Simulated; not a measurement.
# Quasi-harmonic thermodynamics of GaSb (F-43m)

Wanted: α(T), C_P(T) and B(T) of GaSb in the quasi-harmonic approximation.

Program: an electronic-structure code. Level of theory: DFT PBEsol, scalar-relativistic, plane waves, PAW; PAW set soft_1. Results are calculated unless marked as measured.

The database entry behind the starting cell differs from later determinations by our own check (about 0.4 % long), so it need not match the best structure at ambient conditions.

## (1) Starting point

It takes space group F-43m (No. 216, cubic). The conventional cell has a = 6.118 Å, b = 6.118 Å, c = 6.118 Å, α = 90.00°, β = 90.00°, γ = 90.00°. Nearest to Ga lie 4 Sb at 2.65 Å. Sb has 4 Ga at 2.65 Å nearest. Farther neighbours are not listed.

## (2) Probe on a coarse mesh

A cheap single point shows whether the cell is a metal or an insulator and how far it is from rest; that sets the k-mesh and the occupations of what follows.

Contents of input.yaml:

```yaml
crystal:
  lattice:
    - [0.0, 3.059, 3.059]
    - [3.059, 0.0, 3.059]
    - [3.059, 3.059, 0.0]
  atoms:
    - { symbol: Ga, position: [0.0, 0.0, 0.0] }
    - { symbol: Sb, position: [0.25, 0.25, 0.25] }
kpoints:
  mp_grid: { grid: [6, 6, 6] }
hamiltonian:
  xc: pbesol
  pseudopotentials: { kind: paw, paw: { folder: soft_1 }, xc_functional: pbe }
scf:
  occupations: { method: gaussian, width: 0.1 }
  lower_state_search: "off"
output:
  forces: true
  stress: true
  eigenvalues: true
```

Launch:

```console
$ dft run input.yaml --threads 8 --pin off --max-ram 16384MiB --backend cpu --events-out ev --progress --plain --runs-dir out
```

Numbers of over 12 decimals in the logs are rounded to 6 here.

What it wrote:

```text
Engine: dft, aarch64-unknown-linux-gnu
Pseudopotentials: kind: paw
Pseudopotential: Ga, paw, valence charge 13, recommended cutoff 420 eV (normal), soft_1/Ga.paw
Pseudopotential: Sb, paw, valence charge 15, recommended cutoff 420 eV (normal), soft_1/Sb.paw
Functional definition: PBEsol
  exchange = pbesol_x
  correlation = pbesol_c
Crystal: 2 atoms, lattice volume = 57.249 Å³
Basis set: ecut = 420 eV, 1139 PW (Γ), exchange–correlation on 60×60×60 points (8 copies of the dense FFT grid, shifted against one another)
Bands: 18, of which v1, the nominal top of the filled ones, is band 14 counted from 1 (13 counted from 0)
Symmetry: 24 space group operations
Space group: F-43m (ITA 216), of the structure as read, at distance tolerance 3.9e-5 Å
k-points: 16 of 216 (time reversal used)
Non-local potential: Ga, projectors of the file, l = 0: 2, l = 1: 2, l = 2: 3, l = 3: 1
Non-local potential: Sb, projectors of the file, l = 0: 2, l = 1: 2, l = 2: 2, l = 3: 1
PAW form: soft (Blöchl's): semilocal exchange-correlation on the pseudo side does not see the compensation charge
PAW frozen core: Ga, regenerated for the run's functional, and the local potential with it (the file was generated under x = pbe(κ = 0.804, μ = 0.219515), c = pbe(β = 0.066725))
PAW frozen core: Sb, regenerated for the run's functional, and the local potential with it (the file was generated under x = pbe(κ = 0.804, μ = 0.219515), c = pbe(β = 0.066725))
PAW one-centre angular grid: Ga, 590 points (default); XC on 64 Gauss nodes
PAW one-centre angular grid: Sb, 590 points (default); XC on 64 Gauss nodes
Initial density: superposition of atomic densities (chi_scale 0.1, normalization cell, long waves kept (reshape's long-wave potential 0.00 eV rms))
Initial wavefunctions: pseudopotential atomic-orbital guess
Functional: x = pbesol(κ = 0.804, μ = 0.123457), c = pbesol(β = 0.046)
SCF iter   1: F=—  HF=-10151.669492 eV  |F-HF|=—  |Δ(HF+E_count)|=         —  Δρ=3.20e-2  dr2=4.17e-1  ethr=3.10e-3  ⟨swp⟩=5.9  Hψ=1556  notcnv=0
preconditioner: auto → none  [insulator: Δε(μ)=0.354 eV  Ē_g=14.711 eV  σ=0.100 eV  W_gap=0.68  n_scr=14 (ndim 8)  ℏωp=20.8 eV  f_vac=0.007  D(μ)=0.15/eV (n_scr^D=0)  ε∞_Penn≈3.0]
SCF iter   2: F=—  HF=-10151.592547 eV  |F-HF|=—  |Δ(HF+E_count)|=   7.69e-2  Δρ=1.45e-2  dr2=7.12e-2  ethr=1.49e-3  ⟨swp⟩=2.1  Hψ=481  notcnv=0
SCF iter   3: F=—  HF=-10151.591229 eV  |F-HF|=—  |Δ(HF+E_count)|=   1.32e-3  Δρ=5.20e-3  dr2=1.52e-2  ethr=2.54e-4  ⟨swp⟩=2.0  Hψ=496  notcnv=0
SCF iter   4: F=—  HF=-10151.584302 eV  |F-HF|=—  |Δ(HF+E_count)|=   6.93e-3  Δρ=8.27e-4  dr2=2.01e-4  ethr=5.41e-5  ⟨swp⟩=2.0  Hψ=495  notcnv=0
SCF iter   5: F=—  HF=-10151.584303 eV  |F-HF|=—  |Δ(HF+E_count)|=   4.17e-7  Δρ=3.64e-4  dr2=2.71e-5  ethr=7.18e-7  ⟨swp⟩=2.0  Hψ=438  notcnv=0
SCF iter   6: F=—  HF=-10151.584303 eV  |F-HF|=—  |Δ(HF+E_count)|=   6.77e-7  Δρ=3.29e-5  dr2=4.04e-7  ethr=9.68e-8  ⟨swp⟩=2.0  Hψ=494  notcnv=0
SCF iter   7: F=-10151.584303 eV  HF=-10151.584303 eV  |F-HF|=1.77e-8  |Δ(HF+E_count)|=   1.21e-7  Δρ=6.33e-6  dr2=1.96e-8  ethr=3.57e-10  ⟨swp⟩=6.9  Hψ=1524  notcnv=0
SCF 1 converged in 7 iterations: F = -10151.584303 eV  dr2 = 1.96e-8
  greatest PAW one-centre occupation: 0.996 electrons in one spin orbital (limit 2), on the Sb atom at site 1 (counted from 0), in its partial waves of l = 2
SCF converged after 7 iterations
Free energy (F): -10151.584303 eV
Harris-Foulkes:  -10151.584303 eV  (|F-HF|=1.77e-8)
Internal energy: -10151.583476 eV  (E = F + TS)
E sigma→0 (E₀):  -10151.583890 eV
Entropy (-TS):   -0.000827 eV (-0.414 meV/atom)
Fermi energy:    7.728508 eV
--- Per-component energies (eV) ---
  E_band       = -261.081714
  E_kinetic    = 275.770458
  E_local      = -3381.978778  (includes V_loc(G=0)·N_el)
  E_nonlocal   = 299.824254
  E_hartree    = 1728.828702
  E_xc         = -160.310039
  E_vxc        = -145.993549  (∫ρ·V_xc dr)
  E_paw        = -6420.993683  (= ΣΔE_a)
  E_vpaw       = -766.355783  (= ΣTr[D̂ρ^β])
  E_aug_tail   = -0.000086  (compensation charges beyond the density's cutoff)
  E_ewald      = -2493.919138
  E_core_change = 1.194834  (= ΣΔE_core)
  E_smearing   = -0.000827  (= −TS)
  E_closure    = 0.000000  (closes the sum)
  Σ components = -10151.584303   (vs F -10151.584303, Δ=0.00e0)
--- Forces (eV/Å), atoms counted from 1 ---
  atom   1  Ga     0.00000000     0.00000000     0.00000000
  atom   2  Sb    -0.00000000     0.00000000    -0.00000000
  max |Σ_I F_I| component: 2.20e-16 eV/Å
--- Stress (GPa, compression-positive) ---
       -0.072367      -0.000000      -0.000000
        0.000000      -0.072367       0.000000
       -0.000000       0.000000      -0.072367
  P = ⅓ Tr σ = -0.0724 GPa (-0.724 kbar)
--- Band table (eV; the first three rows and the last of 16) ---
  k-point 0: bands = [... 10 lower, -3.8185, 7.6662, 7.6852, 7.6852, 7.6852, 10.4501, 10.4501, 10.4501]
  k-point 1: bands = [... 10 lower, -3.5361, 4.9610, 7.2818, 7.2818, 8.6562, 10.9933, 10.9933, 11.5911]
  k-point 2: bands = [... 10 lower, -2.7832, 2.4911, 6.7386, 6.7386, 8.2255, 11.4359, 11.4359, 14.0470]
  k-point 15: bands = [... 10 lower, -1.3357, 0.9710, 4.4824, 4.6563, 10.2075, 10.4495, 13.7307, 13.7663]
```

Wall time 1 s (8 threads of Arm Neoverse V1, shared host); peak memory 0.35 GiB.

Numbers from this step:

* pressure: -0.07237 GPa
* volume per atom: 28.62 Å³/atom
* gap on the k-mesh: 0 eV

The start is under -0.072 GPa at this level and looks like a metal on this mesh.

## (3) Relaxation

Phonons are second derivatives about a minimum, so cell and atoms are relaxed first, inside the symmetry of the start.

input.yaml, as its differences from that of step 2:

```diff
@@ -9,3 +9,3 @@
 kpoints:
-  mp_grid: { grid: [6, 6, 6] }
+  mp_grid: { grid: [12, 12, 12] }
 hamiltonian:
@@ -20 +20,6 @@
   eigenvalues: true
+relax:
+  adjacent_minimum: "off"
+  f_tol: 0.005
+  max_steps: 80
+  cell: { stress_tol: 0.05 }
```

What it wrote:

```text
[...]
Crystal: 2 atoms, lattice volume = 57.249 Å³
Basis set: ecut = 420 eV, 1139 PW (Γ), exchange–correlation on 60×60×60 points (8 copies of the dense FFT grid, shifted against one another)
Bands: 18, of which v1, the nominal top of the filled ones, is band 14 counted from 1 (13 counted from 0)
Symmetry: 24 space group operations
[...]
k-points: 72 of 1728 (time reversal used)
[...]
SCF iter   1: F=—  HF=-10151.700735 eV  |F-HF|=—  |Δ(HF+E_count)|=         —  Δρ=3.16e-2  dr2=4.08e-1  ethr=3.10e-3  ⟨swp⟩=6.0  Hψ=7001  notcnv=0
[...]
SCF iter   7: F=-10151.616705 eV  HF=-10151.616705 eV  |F-HF|=1.71e-8  |Δ(HF+E_count)|=   8.55e-8  Δρ=6.22e-6  dr2=1.86e-8  ethr=3.57e-10  ⟨swp⟩=7.0  Hψ=6812  notcnv=0
SCF 1 converged in 7 iterations: F = -10151.616705 eV  dr2 = 1.86e-8
[...]
relax step   1: F+E_penalty+E_count = -10151.61670530 eV  Δ(F+E_penalty+E_count) = +0.000e0 eV  max|allowed force component| = 1.111e-16 eV/Å  Δτ_max = 0.0000 Å  P = -0.157 GPa  Ω = 57.249 Å³  (7 SCF iters, dr2 threshold 1.00e-7 eV, accepted)
Crystal: 2 atoms, lattice volume = 57.018 Å³
[...]
iter 1 solved again at ethr=7.27e-8 eV; its pass at ethr=3.10e-3 eV (dr2=2.04e-5 eV) is discarded
[...]
SCF iter   4: F=-10151.616812 eV  HF=-10151.616812 eV  |F-HF|=7.13e-9  |Δ(HF+E_count)|=   2.19e-7  Δρ=5.71e-6  dr2=1.13e-8  ethr=2.19e-10  ⟨swp⟩=4.1  Hψ=5878  notcnv=0
SCF 2 converged in 4 iterations: F = -10151.616812 eV  dr2 = 1.13e-8
relax step   2: F+E_penalty+E_count = -10151.61681216 eV  Δ(F+E_penalty+E_count) = -1.069e-4 eV  max|allowed force component| = 2.550e-17 eV/Å  Δτ_max = 0.0000 Å  P = +0.049 GPa  Ω = 57.018 Å³  energy of the carried Pulay correction = +2.864e-5 eV  (4 SCF iters, dr2 threshold 6.14e-8 eV, accepted)
[...]
SCF iter   1: F=—  HF=-10151.616782 eV  |F-HF|=—  |Δ(HF+E_count)|=         —  Δρ=6.87e-6  dr2=1.59e-8  ethr=4.19e-7  ⟨swp⟩=3.0  Hψ=10419  notcnv=0
eigensolver tolerance schedule: the retry pair's looser diagonalisation over-reported the residual by 7373.77 of it (diagonalisation noise at 291.33 of the residual, at the tolerance the schedule requests for it); recorded, not acted on — ethr = c·dr2/N_el stays at c = 1.0e-1
[...]
SCF iter   2: F=—  HF=-10151.616781 eV  |F-HF|=—  |Δ(HF+E_count)|=   9.13e-7  Δρ=4.94e-6  dr2=6.74e-9  ethr=5.68e-11  ⟨swp⟩=3.0  Hψ=2836  notcnv=0
[...]
SCF iter   5: F=-10151.616781 eV  HF=-10151.616781 eV  |F-HF|=7.28e-12  |Δ(HF+E_count)|=  2.55e-11  Δρ=1.76e-7  dr2=1.40e-11  ethr=1.00e-12  ⟨swp⟩=4.1  Hψ=6553  notcnv=0
SCF 3 converged in 5 iterations: F = -10151.616781 eV  dr2 = 1.40e-11
relax step   3: F+E_penalty+E_count = -10151.61678082 eV  Δ(F+E_penalty+E_count) = +3.134e-5 eV  max|allowed force component| = 3.493e-17 eV/Å  Δτ_max = 0.0000 Å  P = +0.049 GPa  Ω = 57.018 Å³  stress off target by 4.94e-2 GPa  SCF on the basis re-selected at this cell (its energy is not comparable with the rows above)  (5 SCF iters)
basis re-selected at this cell: Δ(F+E_penalty+E_count) = +3.134e-5 eV, ΔP = -0.000 GPa vs the last step (what re-selecting the basis moved, of the pressure what is left beyond the Pulay correction that the steps carried, after the strain that the cell walked since its last selection, with what the two solves' SCF thresholds leave and, on support functions, any second-order correction that the steps lacked; it is no m [...]
SCF converged after 5 iterations
Free energy (F): -10151.616781 eV
[...]
Internal energy: -10151.616653 eV  (E = F + TS)
E sigma→0 (E₀):  -10151.616717 eV
Entropy (-TS):   -0.000127 eV (-0.064 meV/atom)
Fermi energy:    7.787809 eV
[...]
--- Stress (GPa, compression-positive) ---
        0.049354      -0.000000      -0.000000
       -0.000000       0.049354       0.000000
        0.000000       0.000000       0.049354
  P = ⅓ Tr σ = 0.0494 GPa (0.494 kbar)
--- Band table (eV; the first three rows and the last of 72) ---
  k-point 0: bands = [... 10 lower, -3.8019, 7.7295, 7.7295, 7.7295, 7.7410, 10.4990, 10.4990, 10.4990]
  k-point 1: bands = [... 10 lower, -3.7299, 6.4086, 7.6050, 7.6050, 8.6140, 10.6700, 10.6700, 10.7464]
  k-point 2: bands = [... 10 lower, -3.5181, 5.0066, 7.3241, 7.3241, 8.7159, 11.0444, 11.0444, 11.6496]
  k-point 71: bands = [... 10 lower, -1.2935, 1.0391, 4.3418, 4.5637, 11.4090, 11.9846, 12.1152, 12.4390]
--- Relaxed structure (2 steps of the walk, 2 accepted, 1 SCFs on fresh bases) ---
  F+E_penalty+E_count = -10151.61678082 eV   max|allowed force component| = 3.493e-17 eV/Å   (the final SCF, on the basis selected at the relaxed cell)
  cell:  # Å, volume = 57.0179 Å³
    - [0, 3.054877, 3.054877]
    - [3.054877, 0, 3.054877]
    - [3.054877, 3.054877, 0]
  atoms:
    - { symbol: Ga, position: [0, 0, 0] }
    - { symbol: Sb, position: [0.25, 0.25, 0.25] }
```

The job ended after 3.5 s (8 threads; peak memory 0.49 GiB).

Step by step:

```tsv
step	energy less that of the first step (eV)	largest force component (eV/Å)	pressure (GPa)	volume (Å³)
1	0.0000	0.0000	-0.16	57.25
2	-0.0001	0.0000	0.05	57.02
3*	-0.0001	0.0000	0.05	57.02
```

Relaxation steps marked * repeat the geometry before them on a plane-wave basis chosen anew for their cell, so energy and pressure can jump there.

The run keeps the 24 symmetry operations that it works with, so distortions that break them were not tested.

```tsv
conventional cell, symmetrised	before	after	change
a (Å)	6.118	6.110	-0.1 %
b (Å)	6.118	6.110	-0.1 %
c (Å)	6.118	6.110	-0.1 %
volume (Å³/atom)	28.62	28.51	-0.4 %
```

The relaxed structure:

```cif
data_structure
_symmetry_space_group_name_H-M 'P 1'
_symmetry_Int_Tables_number 1
_cell_length_a 4.3202
_cell_length_b 4.3202
_cell_length_c 4.3202
_cell_angle_alpha 60.000
_cell_angle_beta 60.000
_cell_angle_gamma 60.000
_cell_volume 57.02
loop_
_atom_site_label
_atom_site_type_symbol
_atom_site_fract_x
_atom_site_fract_y
_atom_site_fract_z
_atom_site_occupancy
Ga1 Ga 0.00000 0.00000 0.00000 1
Sb2 Sb 0.25000 0.25000 0.25000 1
```

This step gave:

```yaml
pressure: 0.04935 GPa
volume_per_atom: 28.51 Å³/atom
```

The cell shrank by 0.4 % in volume.

## (4) Relaxing to small residual forces and stress

The thresholds are tightened for a last relaxation ahead of the phonons, and where mesh or smearing change with them the cell follows.

input.yaml, the sections that differ from step 3:

```yaml
crystal:
  lattice:
    - [0.0, 3.0548771171, 3.0548771171]
    - [3.0548771171, 0.0, 3.0548771171]
    - [3.0548771171, 3.0548771171, 0.0]
  atoms:
    - { symbol: Ga, position: [0.0, 0.0, 0.0] }
    - { symbol: Sb, position: [0.25, 0.25, 0.25] }
scf:
  occupations: { method: methfessel_paxton, width: 0.2 }
  lower_state_search: "off"
relax:
  adjacent_minimum: "off"
  f_tol: 0.001
  max_steps: 60
  cell: { stress_tol: 0.01 }
# kpoints, hamiltonian, output: as in step 3
```

What it wrote:

```text
[...]
Crystal: 2 atoms, lattice volume = 57.018 Å³
Basis set: ecut = 420 eV, 1139 PW (Γ), exchange–correlation on 60×60×60 points (8 copies of the dense FFT grid, shifted against one another)
Bands: 18, of which v1, the nominal top of the filled ones, is band 14 counted from 1 (13 counted from 0)
Symmetry: 24 space group operations
[...]
k-points: 72 of 1728 (time reversal used)
[...]
k-point 71: bands = [... 10 lower, -1.3025, 1.0313, 4.3344, 4.5562, 11.3944, 11.9728, 12.1016, 12.4276]
--- Relaxed structure (3 steps of the walk, 3 accepted, 1 SCFs on fresh bases) ---
[...]
cell:  # Å, volume = 57.0678 Å³
    - [0, 3.055768, 3.055768]
    - [3.055768, 0, 3.055768]
    - [3.055768, 3.055768, 0]
  atoms:
    - { symbol: Ga, position: [0, 0, 0] }
    - { symbol: Sb, position: [0.25, 0.25, 0.25] }
[key lines of the parts left out:]
SCF converged after 6 iterations
Free energy (F): -10151.616557 eV
Fermi energy:    7.765759 eV
P = ⅓ Tr σ = -0.0001 GPa (-0.001 kbar)
```

Run time: 4.4 s. Hardware: 8 threads; peak memory 0.5 GiB.

Little changed from the start: no atom moved by 0.005 Å and no cell edge by 0.1 %.

Numbers from this step:

- pressure: -8.70e-5 GPa
- volume per atom: 28.53 Å³/atom

The residual pressure is -8.7e-5 GPa, small enough for phonons.

[end of part 1 of 2]

[Logs are printed without paths, hosts, clocks, repeated set-up lines and the standing remarks that a program may print on its own settings, such as how far it seeks lower states.]

[Hosts, paths, dates, database ids (printed as entryN), source tags and the programs' standing remarks are cut or masked in the printed files.]

[A step with changed settings may run another functional than the one named; its input shows which.]

[Pressures of single members of a volume series are the stress at the run's cutoff; with an incomplete basis they can lie off −dE/dV of the same runs, and they are not shown converged.]
